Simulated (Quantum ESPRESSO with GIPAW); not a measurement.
# Working through the 17O shielding tensor of BPO4

A GIPAW calculation (PBEsol, plane-wave PAW, Quantum ESPRESSO with GIPAW in a patched development version; no macroscopic shape term) gives this shielding tensor, in ppm and Cartesian axes, for one O site of BPO4 (atom 4; bridging B-O-P, 137°; site symmetry 1):

```
    150.25      -15.28       21.11
     -8.50      136.57      -12.43
     23.75      -16.56      174.16
```

The cell is the P3_121 form of a database entry, atoms relaxed, static and at 0 K.

**Task.** Find the isotropic shielding, the principal values, span and skew, and the reduced anisotropy and asymmetry.

1. The isotropic value is a third of the trace: (150.25 + 136.57 + 174.16) / 3 = 153.7 ppm.

2. Line positions depend to first order on the symmetric part alone, (σ + σᵀ)/2. The antisymmetric part, at most 3.4 ppm here, drops out. Less the isotropic value, the symmetric part is

```
     -3.41      -11.89       22.43
    -11.89      -17.09      -14.50
     22.43      -14.50       20.50
```

3. For this traceless matrix D, let p = tr(D²)/6 = 405.5 and q = det(D)/2 = 7671. With φ = arccos(q / p^(3/2)) / 3 = 6.68°, the eigenvalues are 2√p cos(φ + 120°·m): 40.0, -15.9 and -24.1. So σ11 = 129.6, σ22 = 137.7 and σ33 = 193.7 ppm.

4. Span Ω = σ33 − σ11 = 64.1 ppm. Skew κ = 3(σ_iso − σ22)/Ω = 0.75.

5. In the Haeberlen order, zz is the value farthest from σ_iso (193.7), yy the nearest (137.7). The reduced anisotropy is σ_zz − σ_iso = 40.0 ppm and η = (σ_yy − σ_xx)/(σ_zz − σ_iso) = 0.20.

6. From the shielding alone, a static powder pattern of a rigid site is 64.1 ppm wide, with its peak 55.9 ppm from the most shielded edge; the quadrupolar coupling of this nucleus reshapes it and can swamp it.

Wall times in the study that this comes from, which may hold more runs than are used here (PBEsol, BPO4, 18 atoms, k-mesh 4×4×2, cutoff 55 Ry), all on 4 MPI ranks of Arm Neoverse V1, shared host:

| program | run | wall time |
| --- | --- | --- |
| Quantum ESPRESSO's pw.x | SCF | 2.2 min |
| Quantum ESPRESSO's gipaw.x | NMR shieldings | 11 min |

Each time is that of one step. Some steps read the files of earlier runs, which need not all be listed here.

[Banner, clock, file and message-heading lines were taken out of the pw.x and gipaw.x logs.]

[Logs are printed without paths, hosts, clocks, repeated set-up lines and the standing remarks that a program may print on its own settings, such as how far it seeks lower states.]

[Hosts, paths, dates, database ids (printed as entryN), source tags and the programs' standing remarks are cut or masked in the printed files.]

[This study's Quantum ESPRESSO runs used a patched development version (8.0dev).]
